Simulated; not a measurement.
**Pd3PbC (Pm-3m): following an unstable mode**

Aim: this structure of Pd3PbC (Pm-3m) is to be tested for unstable modes, and one is followed downhill.

Program: an electronic-structure code. Level of theory: DFT PBEsol, scalar-relativistic, plane waves, PAW; PAW set soft_1. Results are calculated unless marked as measured.

Report form: the programs' logs are mostly left out.

### Step 1. Starting point

Symmetry: Pm-3m, No. 221, cubic system. Conventional cell: a = 4.221 Å, b = 4.221 Å, c = 4.221 Å, α = 90.00°, β = 90.00°, γ = 90.00°. Nearest to Pd lie 2 C at 2.11 Å and 8 Pd at 2.98 Å and 4 Pb at 2.98 Å. Nearest to Pb lie 12 Pd at 2.98 Å. Nearest to C lie 6 Pd at 2.11 Å. Farther neighbours are not listed.

### Step 2. Response at finite wavevector

The cell comes from relaxations at this level that are not shown. Stability and thermal properties need the whole zone. Linear response on a 4×4×4 q mesh gives force constants as far as a supercell of that size would.

The input, input.yaml:

```yaml
crystal:
  lattice:
    - [4.2208841651, 0.0, 0.0]
    - [0.0, 4.2208841651, 0.0]
    - [0.0, 0.0, 4.2208841651]
  atoms:
    - { symbol: Pd, position: [0.0, 0.5, 0.5] }
    - { symbol: Pd, position: [0.5, 0.5, 0.0] }
    - { symbol: Pd, position: [0.5, 0.0, 0.5] }
    - { symbol: Pb, position: [0.0, 0.0, 0.0] }
    - { symbol: C, position: [0.5, 0.5, 0.5] }
kpoints:
  mp_grid: { grid: [8, 8, 8] }
hamiltonian:
  xc: pbesol
  pseudopotentials: { kind: paw, paw: { folder: soft_1 }, xc_functional: pbe }
scf:
  occupations: { method: methfessel_paxton, width: 0.2 }
output:
  eigenvalues: true
phonons:
  method: dfpt
  qmesh: [4, 4, 4]
  temperatures: { t_max: 1000, t_step: 50 }
  qpath:
    path:
      - [[0.0, 0.0, 0.0], [0.0, 0.5, 0.0], [0.5, 0.5, 0.0], [0.0, 0.0, 0.0], [0.5, 0.5, 0.5], [0.0, 0.5, 0.0]]
      - [[0.5, 0.5, 0.5], [0.5, 0.5, 0.0]]
    npoints: 10
```

Launch:

```sh
$ dft run input.yaml --threads 4 --pin off --max-ram 10240MiB --backend cpu --events-out ev --progress --plain --runs-dir out
```

It took 21 min on 4 threads of Arm Neoverse V2, shared host; peak memory 3.9 GiB; 84 min of CPU time.

This step gave:

```yaml
volume_per_atom: 15.04 Å³
gap_on_the_k_mesh: 0 eV
sum_rule_residual_before_enforcement: 7.76e-5 eV/Å²
lowest_frequency_on_the_path: -62.50 cm⁻¹
point_group: m-3m
highest_frequency_on_the_path_or_at_a_solved_wavevector: 553.1 cm⁻¹
highest_optical_mode_at_the_zone_centre_no_lo_to_term: 305.9 cm⁻¹
lowest_optical_zone_centre_mode: -31.44 cm⁻¹
lowest_mode_on_the_q_mesh_acoustic_modes_at_gamma_apart: -53 cm⁻¹
```

Frequencies (cm⁻¹) solved at each irreducible wavevector; negative means imaginary. Frequencies by wavevector, by row:

```csv
q in reciprocal lattice units,star,mode 1,mode 2,mode 3,mode 4,mode 13,mode 14,mode 15
0 0 0,1,-31.4,-31.4,-31.4,0,305.9,305.9,305.9
0 0 0.25,6,-42.3,-42.3,32.3,45.5,326.2,326.2,448.2
0 0 -0.5,3,28.2,36,36,56.9,336.3,336.3,522.3
0 0.25 0.25,12,-53,-48.6,13.3,44.6,328.2,435.4,466.6
0 0.25 -0.5,12,-27.3,31.2,35,38.4,339.2,459.7,532
0 -0.5 -0.5,3,-31.2,-31.2,22.4,22.4,354.3,541.5,541.5
0.25 0.25 0.25,8,-49.6,-9,-9,39,434.9,466.3,466.3
0.25 0.25 -0.5,12,-3.4,4.7,21.7,45.1,461.7,468.5,537.2
0.25 -0.5 -0.5,6,11.6,11.6,28.4,53.6,474.5,544.5,544.5
-0.5 -0.5 -0.5,1,22.8,22.8,22.8,74.6,553.1,553.1,553.1
```

Interpolated from a 4×4×4 q mesh. Phonon branches along the path, in cm⁻¹:

```csv
point,branch 1,branch 2,branch 3,branch 4,branch 12,branch 13,branch 14,branch 15
Γ,-31,-31,-31,0,97,306,306,306
halfway,-42,-42,32,46,127,326,326,448
X,28,36,36,57,138,336,336,522
halfway,-27,31,35,38,148,339,460,532
M,-31,-31,22,22,162,354,542,542
halfway,-53,-49,13,45,133,328,435,467
Γ,-31,-31,-31,0,97,306,306,306
halfway,-50,-9,-9,39,157,435,466,466
R,23,23,23,75,212,553,553,553
halfway,-3,5,22,45,173,462,468,537
X,28,36,36,57,138,336,336,522
jump to R,23,23,23,75,212,553,553,553
halfway,12,12,28,54,192,474,544,544
M,-31,-31,22,22,162,354,542,542
```

Symmetry leaves 10 wavevectors to solve. The lowest mode among them, the acoustic zeros apart, lies at q = (0, 0.25, 0.25) and is imaginary, 53.0i cm⁻¹, so the energy falls along it. Between them the interpolated path dips to 63i cm⁻¹.

### Step 3. The mode frozen in, largest atomic shift 0 Å

The mode followed lies at Γ with frequency 31.4i cm⁻¹ and is 3-fold degenerate, one of the unstable modes though not the softest. At small amplitude the distorted cell has space group no. 99 by a symmetry search on the positions. The undistorted cell that holds it gives the zero of energy on the same k mesh.

input.yaml, the sections that differ from step 2:

```yaml
output:
  forces: true
  stress: true
  eigenvalues: true
# crystal, kpoints, hamiltonian, scf: as in step 2
# phonons: removed
```

Elapsed: 1.6 s, on 4 threads; peak memory 0.48 GiB.

Numbers from this step:

| Item | Value |
| --- | --- |
| pressure | -2.04e-4 GPa |
| energy from the undistorted cell | 0 meV/atom |

The run ends at a pressure of 0.00 GPa.

### Step 4. The mode frozen in, largest atomic shift 0.04 Å

The atoms are moved along the unstable eigenvector, the largest shift by 0.04 Å, with the cell fixed.

input.yaml, the sections that differ from step 3:

```yaml
crystal:
  lattice:
    - [4.2208841651, 0.0, 0.0]
    - [0.0, 4.2208841651, 0.0]
    - [0.0, 0.0, 4.2208841651]
  atoms:
    - { symbol: Pd, position: [0.0, 0.4978595275, 0.5] }
    - { symbol: Pd, position: [0.5, 0.4978595275, 0.0] }
    - { symbol: Pd, position: [0.5, 0.0046501068, 0.5] }
    - { symbol: Pb, position: [0.0, -0.0007389512, 0.0] }
    - { symbol: C, position: [0.5, 0.5094766875, 0.5] }
# kpoints, hamiltonian, scf, output: as in step 3
```

Wall time 5.2 s (4 threads); peak memory 0.51 GiB; 20 s of CPU time.

Numbers from this step:

```yaml
pressure: 0.008103 GPa
energy_from_the_undistorted_cell: -0.02 meV/atom
```

The energy, extrapolated to zero smearing, is -0.02 meV/atom against the undistorted cell.

The run ends at a pressure of 0.01 GPa, with forces up to 0.0086 eV/Å.

### Step 5. Energy along the mode, all amplitudes (two of the runs are shown above)

An imaginary frequency means negative curvature, so the energy should fall and then rise again as anharmonic terms take over.

Numbers from this step:

```yaml
depth_at_the_lowest_point_sampled: 0.02 meV/atom
largest_atomic_shift_at_that_point: 0.04 Å
```

Energy from the parent against largest atomic shift:

```csv
largest atomic shift (Å),energy from the parent (meV/atom)
0.0000,0
0.0400,-0.02
0.0800,0.039
0.1400,1.00
0.2200,6.22
```

Displacement at unit largest shift by atom:

```csv
atom,x (Å),y (Å),z (Å),size
Pd1,0.00,-0.23,0.00,0.23
Pd2,0.00,-0.23,0.00,0.23
Pd3,0.00,0.49,0.00,0.49
Pb4,0.00,-0.08,0.00,0.08
C5,0.00,1.00,0.00,1.00
```

### Step 6. Relaxation from the frozen mode

Starting from the lowest point found, all atoms and the cell are let go, so that strain and other modes of the same symmetry can join in.

Edit input.yaml of step 4 so:

```diff
@@ -22 +22,6 @@
   eigenvalues: true
+relax:
+  adjacent_minimum: "off"
+  f_tol: 0.002
+  max_steps: 120
+  cell: { stress_tol: 0.03 }
```

It took 45 s on 4 threads; peak memory 0.56 GiB.

The steps of the relaxation:

```csv
step,energy less that of the first step (eV),largest force component (eV/Å),pressure (GPa),volume (Å³)
1,0.0000,0.0086,0.01,75.20
2,0.0000,0.0047,0.00,75.20
3,0.0000,0.0058,0.02,75.19
4,-0.0001,0.0042,0.02,75.19
5,0.0000,0.0066,-0.02,75.22
6,-0.0001,0.0005,0.00,75.21
7,-0.0001,0.0015,0.05,75.19
8,-0.0001,0.0012,-0.02,75.22
9*,-0.0001,0.0012,-0.02,75.22
```

Relaxation steps marked * repeat the geometry before them on a plane-wave basis chosen anew for their cell, so energy and pressure can jump there. Relaxation steps 5, 7 were tried and not accepted.

The run keeps the 8 symmetry operations that it works with, so distortions that break them were not tested.

```csv
"conventional cell, symmetrised",before,after,change
a (Å),4.221,4.218,-0.1 %
b (Å),4.221,4.218,-0.1 %
c (Å),4.221,4.228,+0.2 %
volume (Å³/atom),15.04,15.04,+0.0 %
```

The atoms that moved most (Å, as changes of fractional coordinates times the final cell):

```csv
atom,dx,dy,dz,length
C5,0.000,0.016,0.000,0.016
Pd1,0.000,-0.008,0.000,0.008
Pd2,0.000,-0.008,0.000,0.008
Pd3,0.000,0.007,0.000,0.007
Pb4,0.000,-0.006,0.000,0.006
```

The relaxed structure:

```cif
data_structure
_symmetry_space_group_name_H-M 'P 1'
_symmetry_Int_Tables_number 1
_cell_length_a 4.2178
_cell_length_b 4.2280
_cell_length_c 4.2178
_cell_angle_alpha 90.000
_cell_angle_beta 90.000
_cell_angle_gamma 90.000
_cell_volume 75.22
loop_
_atom_site_label
_atom_site_type_symbol
_atom_site_fract_x
_atom_site_fract_y
_atom_site_fract_z
_atom_site_occupancy
Pd1 Pd 0.00000 0.49588 0.50000 1
Pd2 Pd 0.50000 0.49588 0.00000 1
Pd3 Pd 0.50000 0.00636 0.50000 1
Pb4 Pb 0.00000 0.99773 0.00000 1
C5 C 0.50000 0.51327 0.50000 1
```

This step gave:

| Property | Result |
| --- | --- |
| pressure | -0.01991 GPa |

The distorted start has space group P4mm; the relaxation ends in P4mm.

### Step 7. The new phase in its own primitive cell

The relaxed structure is symmetrised, reduced to its primitive cell and relaxed tightly, as its phonons need.

input.yaml, the sections that differ from step 6:

```yaml
crystal:
  lattice:
    - [4.2177673405, 0.0, 0.0]
    - [0.0, 4.2177673405, 0.0]
    - [0.0, 0.0, 4.2280417938]
  atoms:
    - { symbol: Pd, position: [0.0, 0.5, 0.5041222845] }
    - { symbol: Pd, position: [0.5, 0.0, 0.5041222845] }
    - { symbol: Pd, position: [0.5, 0.5, 0.9936410001] }
    - { symbol: Pb, position: [0.0, 0.0, 0.0022726542] }
    - { symbol: C, position: [0.5, 0.5, 0.4867348787] }
relax:
  adjacent_minimum: "off"
  f_tol: 0.001
  max_steps: 60
  cell: { stress_tol: 0.01 }
# kpoints, hamiltonian, scf, output: as in step 6
```

Run time: 16 s. Hardware: 4 threads; peak memory 0.56 GiB; 61 s of CPU time.

Little changed from the start: no atom moved by 0.005 Å and no cell edge by 0.1 %.

Numbers from this step:

```yaml
pressure: 0.007601 GPa
```

The largest force component left is 0.78 meV/Å and the pressure is 0.008 GPa, within the tolerances set. The cell now holds 15.04 Å³/atom.

### Step 8. Modes of the new phase

A relaxed structure may still be a saddle point, so its zone-centre modes are computed. No field response is asked, since the mesh shows no gap.

input.yaml, the sections that differ from step 7:

```yaml
crystal:
  lattice:
    - [4.2175318562, 0.0, 0.0]
    - [0.0, 4.2175318562, 0.0]
    - [0.0, 0.0, 4.2278191427]
  atoms:
    - { symbol: Pd, position: [0.0, 0.5, 0.5041212005] }
    - { symbol: Pd, position: [0.5, 0.0, 0.5041212005] }
    - { symbol: Pd, position: [0.5, 0.5, 0.9936531713] }
    - { symbol: Pb, position: [0.0, 0.0, 0.0022577383] }
    - { symbol: C, position: [0.5, 0.5, 0.4867397914] }
output:
  eigenvalues: true
phonons:
  method: dfpt
# kpoints, hamiltonian, scf: as in step 7
# relax: removed
```

It took 1.7 min on 4 threads; peak memory 1.5 GiB; 6.6 min of CPU time.

This step gave:

- sum-rule residual before enforcement: 2.51e-5 eV/Å²
- point group: 4mm
- highest optical mode at the zone centre (no LO-TO term): 320.6 cm⁻¹
- lowest optical zone-centre mode: -8.3 cm⁻¹

Patterns of degenerate modes are one choice out of their space. Modes at Γ, with each element's share of the kinetic energy (negative means imaginary):

```csv
mode,frequency (cm⁻¹),symmetry,Pd %,Pb %,C %
1,-8.3,E,74,3,23
2,-8.3,E,74,3,23
3,0.0,acoustic,59,38,2
4,0.0,acoustic,59,38,2
5,0.0,acoustic,59,38,2
6,49.5,A1,74,8,19
7,69.2,E,100,0,0
8,69.2,E,100,0,0
9,69.8,B1,100,0,0
10,97.9,E,42,58,0
11,97.9,E,42,58,0
12,100.1,A1,45,54,1
13,309.9,E,25,0,75
14,309.9,E,25,0,75
15,320.6,A1,21,0,78
```

Displacements in mode 6 (49.5 cm⁻¹), the largest set to 1:
```
Pd1  0.00  0.00 -0.21
Pd2  0.00  0.00 -0.21
Pd3  0.00  0.00  0.60
Pb4  0.00  0.00 -0.16
C5   0.00  0.00  1.00
```

Displacements in mode 11 (97.9 cm⁻¹), the largest set to 1:
```
Pd1 -0.40  0.20  0.00
Pd2 -0.78  0.10  0.00
Pd3 -0.80  0.20  0.00
Pb4  1.00 -0.25  0.00
C5   0.33 -0.08  0.00
```

Before it was imposed, the acoustic sum rule was missed by 2.5e-5 eV/Å². Small misses are needed for a sound result but don't prove that mesh and cutoff are converged. The lowest optical mode is slightly imaginary, 8.3i cm⁻¹, too near zero to call.

### Step 9. What came out

```json
{
  "unstable mode of the parent": "q = (0, 0, 0), 31i cm⁻¹",
  "depth at the lowest point sampled": "0.02 meV/atom",
  "largest atomic shift at that point": "0.04 Å",
  "space group reached (within 0.01 Å)": "P4mm",
  "energy gained over the parent (first relaxation, on the mesh of the frozen mode)": "0.0404 meV/atom",
  "volume per atom, phase reached": "15.0 Å³",
  "lowest optical zone-centre mode, phase reached": "-8.3 cm⁻¹",
  "highest optical mode at the zone centre (no LO-TO term), phase reached": "321 cm⁻¹"
}
```

What this shows: Along this mode the structure falls into P4mm, 0.0404 meV/atom below the parent. At the parent's cell the well is 0.02 meV/atom deep on the steps tried, with its lowest point at a shift of 0.04 Å. Relaxing atoms and cell changes the gain by +0.02 meV/atom against the lowest step (energies at zero smearing). The lowest mode at the zone centre of the new cell, 8.3i cm⁻¹, is too near zero to call. How so shallow a well moves with the k mesh was not tested. Of the 4 patterns followed to their end from this parent, this one ends 1.12 meV/atom above the lowest, Pmma. Each path keeps the symmetry of its pattern, so a lower phase may lie along a pattern not tried. With no gap, or one that is small against the smearing, the frequencies hang on the k mesh and the smearing, most of all near Kohn anomalies. An optical mode within 15 cm⁻¹ of zero is at the mercy of small errors in the force constants, and even its sign is uncertain. Spin-orbit coupling is left out, which can matter for the heavy elements here. The PAW files were made for PBE and serve the other functionals too.

[Logs are printed without paths, hosts, clocks, repeated set-up lines and the standing remarks that a program may print on its own settings, such as how far it seeks lower states.]

[Hosts, paths, dates, database ids (printed as entryN), source tags and the programs' standing remarks are cut or masked in the printed files.]
